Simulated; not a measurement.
# Charge state −1 of V_N-Pt_Ga in GaN (F-43m), part 2 of 2

Aim: the structure, spin and electronic states of V_N-Pt_Ga in GaN (F-43m) with charge −1. The model is a cell of 54 host atoms with 1 site emptied and Pt put on another atom's site.

Plane-wave PAW DFT, r2SCAN; relaxation and single points of a defect supercell at fixed charge in a uniform background.

So far: The structure; Geometry, r2SCAN.

### Step 3. Levels and charges at this geometry

Level of this step: plane-wave PAW DFT, r2SCAN; single point of a charged defect supercell on the structure relaxed with r2SCAN; PAW set soft_1.

This run also reports how far each state near the gap is spread, and the spin density at the nuclei.

Input file qm1_M1.point/input.yaml:

```yaml
crystal:
  checkpoint: "../qm1_M1.relax.run"
  host: checkpoint
total_charge: -1
basis:
  ecutwfc: 500
  xc_grid: 2
hamiltonian:
  xc: r2scan
  pseudopotentials: { kind: paw, paw: { folder: soft_1 } }
kpoints:
  mp_grid: { grid: [2, 2, 2], shift: [0.5, 0.5, 0.5] }
magnetization:
  spin_polarized: true
  initial_magnetization: 1
  spin_locking: { lock_magnetization: hard }
scf:
  occupations: { method: fixed }
  max_iter: 80
output:
  forces: true
  eigenvalues: true
  charged_corrections:
    epsilon: 6.0
    static_epsilon: 10.56
    defect_position: [0.375, 0.375, 0.541667]
  eigenstates: { localisation: true }
  populations: true
  efg: {}
checkpoint:
  read: "../qm1_M1.relax.run"
  write: "../qm1_M1.point.run"
  compress: false
  write_wavefunctions: false
  write_every: 100000
```

Launch:

```sh
dft run input.yaml --threads 4 --pin off --max-ram 15073MiB --backend cpu --events-out ev --progress --plain --runs-dir out
```

Numbers of over 12 decimals in the logs are rounded to 6 here.

Log:

```text
[...]
crystal.checkpoint: the structure is that of <dir>, a `relax` run, at its step 10: its result, under r2scan at a charge of -1 e; 53 atoms read, 0 with a starting moment; crystal.structure_sha256 for this input is
Pt: output.efg is read without spin–orbit coupling, which moves field gradients at and beside such atoms by some per cent and up to a factor of two; PAW files take it under magnetization.noncollinear and magnetization.spin_orbit
[...]
Crystal: 53 atoms, lattice volume = 614.353 Å³
Basis set: ecut = 500 eV, 15593 PW (Γ), exchange–correlation on 144×144×144 points (8 copies of the dense FFT grid, shifted against one another)
Bands: 297, of which v1, the nominal top of the filled ones, is band 244 counted from 1 (243 counted from 0)
Symmetry: 1 space group operations
[...]
k-points: 4 of 8 (time reversal used)
[...]
Stability of the state it starts from, as read at its close in the collinear treatment: not read, because the mixer in use, unlike msr1, does not test its closes by its own steps (another_mixer); its run was given moments
Starting moments: Σ|m| = 1 μB on 53 of 53 sites; this step starts from the density that it was given
[...]
SCF iter   1: F=—  HF=-121109.445194 eV  |F-HF|=—  |Δ(HF+E_count)|=         —  Δρ=1.06e-6 (↑1.03e-6 ↓1.06e-6)  dr2=2.56e-8  dr2_τ=1.30e-10  dr2_m=1.07e-10  M=1.000 μB ∫|m|=1.178 μB  β_m=1.20  ethr=1.67e-11  ⟨swp⟩=3.0  Hψ=5874  notcnv=0
[...]
SCF iter   2: F=-121109.445194 eV  HF=-121109.445194 eV  |F-HF|=1.19e-8  |Δ(HF+E_count)|=   1.32e-8  Δρ=8.24e-7 (↑8.07e-7 ↓8.24e-7)  dr2=1.61e-8  dr2_τ=7.60e-11  dr2_m=1.90e-11  M=1.000 μB ∫|m|=1.178 μB  ethr=5.27e-12  ⟨swp⟩=2.0  Hψ=4356  notcnv=0
SCF 1 converged in 2 iterations: F = -121109.445194 eV  dr2 = 1.61e-8
[...]
this state was not tested for a lower state beside it, because the mixer in use, unlike msr1, does not test its closes by its own steps (another_mixer; see scf.mixing.algorithm and scf.lower_state_search)
SCF converged after 2 iterations
Magnetization: 1.0000 μB (244.0000 up, 243.0000 down)
Absolute magnetization: 1.1795 μB (∫|ρ↑−ρ↓|, with the PAW one-centre terms)
[...]
Per-site moments (μB) at R_I (Å): [(4.3848182970254525e-5, 0.802558), (-0.000101691, 0.801185), (0.000917448, 0.796875), [... 50 left out ...]
Free energy (F): -121109.445194 eV
[...]
Internal energy: -121109.445194 eV  (E = F + TS)
E sigma→0 (E₀):  -121109.445194 eV
Fermi energy:    10.164447 (↑ 9.929268, ↓ 10.164447) eV
[...]
--- Forces (eV/Å), atoms counted from 1 ---
  atom   1  Ga     0.00058338     0.00032275     0.00009801
  atom   2  N     -0.00141717     0.00141281     0.00070168
  [... 9 atoms left out ...]
  atom  12  N      0.00316802    -0.00152842    -0.00539561
  [... 11 atoms left out ...]
  atom  24  N      0.00269693    -0.00065992     0.00140215
  [... 2 atoms left out ...]
  atom  27  Ga     0.00113816    -0.00139135    -0.00009924
  atom  28  Pt    -0.00640576     0.00014258     0.00402657
  atom  29  N     -0.00310001     0.00023046     0.00101667
  [... 2 atoms left out ...]
  atom  32  Ga    -0.00261295    -0.00154860    -0.00132344
  [... 1 atom left out ...]
  atom  34  Ga     0.00122332    -0.00235531    -0.00144224
  [... 5 atoms left out ...]
  atom  40  Ga    -0.00306812     0.00047508     0.00191876
  [... 3 atoms left out ...]
  atom  44  Ga     0.00682083    -0.00223088    -0.00668757
  [... 1 atom left out ...]
  atom  46  Ga     0.00038711    -0.00000651     0.00066390
  [... 7 atoms left out ...]
  max |Σ_I F_I| component: 2.33e-3 eV/Å
--- PAW observables at the nuclei: V_zz in 10²¹ V/m², potentials from the cell's mean, atoms counted from 1 ---
  [... 22 lines on atoms farther from the defect left out ...]
  atom  12  N  V_zz =    +2.421960   η = 0.1845   by run symmetry: allowed
            electrostatic potential = -518.123400 V   contact ρ = 1413.333335 e/Å³   contact ρ_s (e/Å³): all electrons +0.468510, valence +0.684789
  [... 22 lines on atoms farther from the defect left out ...]
  atom  24  N  V_zz =    +2.264992   η = 0.2180   by run symmetry: allowed
[...]
atom  27  Ga V_zz =    +4.158816   η = 0.8351   by run symmetry: allowed
[...]
atom  28  Pt V_zz =   -15.425591   η = 0.7144   by run symmetry: allowed
[...]
atom  29  N  V_zz =    +1.218861   η = 0.7525   by run symmetry: allowed
[...]
atom  32  Ga V_zz =    +4.196455   η = 0.1851   by run symmetry: allowed
[...]
atom  34  Ga V_zz =    -3.362456   η = 0.0675   by run symmetry: allowed
[...]
atom  40  Ga V_zz =    -2.849112   η = 0.2770   by run symmetry: allowed
[...]
atom  44  Ga V_zz =    +4.264269   η = 0.1335   by run symmetry: allowed
[...]
atom  46  Ga V_zz =    -3.366287   η = 0.0868   by run symmetry: allowed
[...]
--- Charged-cell corrections in eV (Makov–Payne, q = -1.000 e, ε = 6.000 of the electrons, 10.560 with the ions) ---
[...]
E_corr1          = +0.407697  (monopole, q²α_M/2εL)
  F Makov-Payne    = n/a  (the rows are of the electrons' constant alone; dft place-levels tells what screens the charge)
[...]
--- Band table (eV; the first three rows and the last of 8) ---
[...]
[... further k-points left out ...]
--- Löwdin populations: 53 sites ---
  site symbol       q [e]    m [muB]
     0     Ga     12.1762     0.0001
     1      N      5.8159     0.0002
  [... 9 atoms left out ...]
    11      N      5.7922     0.2255
  [... 11 atoms left out ...]
    23      N      5.7966     0.2134
  [... 2 atoms left out ...]
    26     Ga     12.4745    -0.0061
    27     Pt     17.4195     0.1843
    28      N      5.8329     0.1023
  [... 2 atoms left out ...]
    31     Ga     12.4433     0.0311
  [... 1 atom left out ...]
    33     Ga     12.1935    -0.0034
  [... 5 atoms left out ...]
    39     Ga     12.1919    -0.0096
  [... 3 atoms left out ...]
    43     Ga     12.4403     0.0348
  [... 1 atom left out ...]
    45     Ga     12.1937    -0.0033
  [... 7 atoms left out ...]
  spilling = 0.001843 (of n_electrons = 487.000000)
```

It took 2 min on 4 threads of Arm Neoverse V2, shared host; peak memory 4.8 GiB.

From eigenstates.tsv, first k-point; energies on the run's zero. The participation number counts the atoms that a state is spread over, of 53; bands count from 0.

| spin | band | energy (eV) | occupation | participation | largest share on | share |
| --- | --- | --- | --- | --- | --- | --- |
| down | 237 | 9.079 | 1.00 | 22.5 | Pt28 | 0.12 |
| down | 238 | 9.087 | 1.00 | 13.0 | Pt28 | 0.23 |
| down | 239 | 9.392 | 1.00 | 23.7 | Pt28 | 0.14 |
| down | 240 | 9.466 | 1.00 | 29.9 | N29 | 0.07 |
| down | 241 | 9.511 | 1.00 | 16.8 | Pt28 | 0.19 |
| down | 242 | 10.061 | 1.00 | 7.5 | Pt28 | 0.24 |
| down | 243 | 10.275 | 0.00 | 8.2 | Pt28 | 0.21 |
| down | 244 | 12.625 | 0.00 | 51.3 | Pt28 | 0.03 |
| down | 245 | 13.807 | 0.00 | 25.2 | Pt28 | 0.12 |
| down | 246 | 14.124 | 0.00 | 28.2 | Pt28 | 0.10 |
| down | 247 | 14.208 | 0.00 | 47.1 | Ga48 | 0.04 |
| up | 238 | 9.024 | 1.00 | 19.1 | Pt28 | 0.16 |
| up | 239 | 9.249 | 1.00 | 12.3 | Pt28 | 0.24 |
| up | 240 | 9.423 | 1.00 | 30.5 | N29 | 0.07 |
| up | 241 | 9.449 | 1.00 | 31.6 | Pt28 | 0.07 |
| up | 242 | 9.777 | 1.00 | 8.8 | Pt28 | 0.22 |
| up | 243 | 9.830 | 1.00 | 7.2 | Pt28 | 0.26 |
| up | 244 | 12.598 | 0.00 | 51.4 | Pt28 | 0.03 |
| up | 245 | 13.751 | 0.00 | 23.7 | Pt28 | 0.13 |
| up | 246 | 14.045 | 0.00 | 21.2 | Pt28 | 0.13 |
| up | 247 | 14.164 | 0.00 | 42.2 | Ga32 | 0.04 |
| up | 248 | 14.340 | 0.00 | 45.5 | Pt28 | 0.05 |

Under r2SCAN at the first k-point of a 2×2×2 shifted mesh, the highest filled state is spin down, spread over 7 of 53 atoms, and the lowest empty one, 0.21 eV above it, is spin down, spread over 8 of 53 atoms.

Löwdin populations of the atoms near the centre, and their excess over far atoms of the same element, which can also hold differences between inequivalent host sites (the log counts sites from 0):

| atom | distance from the centre (Å) | electrons | excess |
| --- | --- | --- | --- |
| Pt28 | 0.19 | 17.419 | - |
| Ga27 | 2.34 | 12.475 | 0.295 |
| Ga32 | 2.38 | 12.443 | 0.263 |
| Ga44 | 2.38 | 12.440 | 0.260 |
| N24 | 2.47 | 5.797 | -0.019 |
| N12 | 2.47 | 5.792 | -0.023 |
| N29 | 2.49 | 5.833 | 0.017 |
| Ga46 | 3.31 | 12.194 | 0.014 |

The largest moments in the atoms' spheres: Pt28 0.17, N12 0.16, N24 0.15, N29 0.07, N39 0.03, N53 0.03 μB.

Isotropic hyperfine couplings from the contact spin densities (Fermi contact term with core polarisation, no dipolar part), the largest:

| atom | isotope | distance from the centre (Å) | contact spin density (e/Å³) | A (MHz) |
| --- | --- | --- | --- | --- |
| Pt28 | 195Pt | 0.19 | 1.16 | 167.2 |
| Ga17 | 69Ga | 3.32 | -0.300 | -47.8 |
| Ga40 | 69Ga | 3.32 | -0.288 | -45.9 |
| Ga11 | 69Ga | 3.32 | -0.246 | -39.2 |
| Ga23 | 69Ga | 3.32 | -0.236 | -37.5 |
| Ga7 | 69Ga | 3.97 | -0.223 | -35.6 |
| Ga19 | 69Ga | 3.97 | -0.215 | -34.2 |
| Ga27 | 69Ga | 2.34 | -0.183 | -29.1 |
| Ga3 | 69Ga | 5.13 | -0.178 | -28.3 |
| N12 | 14N | 2.47 | 0.469 | 22.4 |

From the caveats of place-levels on the r2SCAN run of this state at a 2×2×2 shifted mesh, each cut to its opening words:

- charge −1 (1 μB): it parts from the run at its places by a charge that spreads by about 1.5 Å along one vector (1.3 Å or more is wide), by its potential at epsilon 6, taken for [...]
- charge −1 (1 μB): its displacements don't fall off away from the defect: farther atoms stand 0.022 Å off the host's places
- charge −1 (1 μB): flagged: stability check not made

### Step 4. Summary of results

```
charge                                                                 : −1
total moment                                                           : 1.00 μB, locked in the input
energy gained in the first finished relaxation of this state as set up : 4.13 eV, from the randomly displaced start
largest displacement from the ideal sites                              : 0.79 Å
atoms nearest to the centre                                            : Pt 0.19, Ga 2.34, Ga 2.38, Ga 2.38, N 2.47, N 2.47, N 2.49 Å
correction by place-levels, image charge and alignment (r2SCAN)        : 0.10 eV
highest filled state at the first k-point                              : spin down, spread over 7 of 53 atoms
lowest empty state at the first k-point                                : 0.21 eV above it, spin down, spread over 8 of 53 atoms
largest moment in an atom's sphere                                     : 0.17 μB on Pt28; 1 other comes within a tenth of that
largest contact hyperfine coupling                                     : 167 MHz (195Pt, Pt28)
```

What this shows: At charge −1 the cell relaxes by 4.13 eV from its start (a figure that depends in part on that start) in its first finished relaxation; after the last one (r2SCAN) atoms stand up to 0.79 Å from the ideal sites; at the first k-point the highest filled state is spread over 7 of 53 atoms and the lowest empty one lies 0.21 eV above it. place-levels (r2SCAN) holds charge −1 at 1 μB, and puts (0/−1) at 0.81 eV above the valence top, with a gap of 2.17 eV. The energy fell by 4.128 eV from the randomly displaced start; against the sites as typed, Pt28 ends farthest off, by 0.79 Å, once the mean shift is taken out. Against a neutral run at the same places, place-levels reads the difference in charge as wide (1.49 Å where it is widest against the cell, wide from 1.35 Å); the carrier so read can be that of either run. Limits: r2SCAN makes the gap too small and tends to spread out bound carriers; spin–orbit coupling, which can matter with heavy atoms, is left out.

[Logs are printed without paths, hosts, clocks, repeated set-up lines and the standing remarks that a program may print on its own settings, such as how far it seeks lower states.]

[Hosts, paths, dates, database ids (printed as entryN), source tags and the programs' standing remarks are cut or masked in the printed files.]

[A defect's name tells the site on which it was built; relaxed atoms can leave that site.]

[For some hosts the program warned that the k-mesh of the response run may be too coarse for force constants and the static dielectric constant; such warnings are not shown here.]
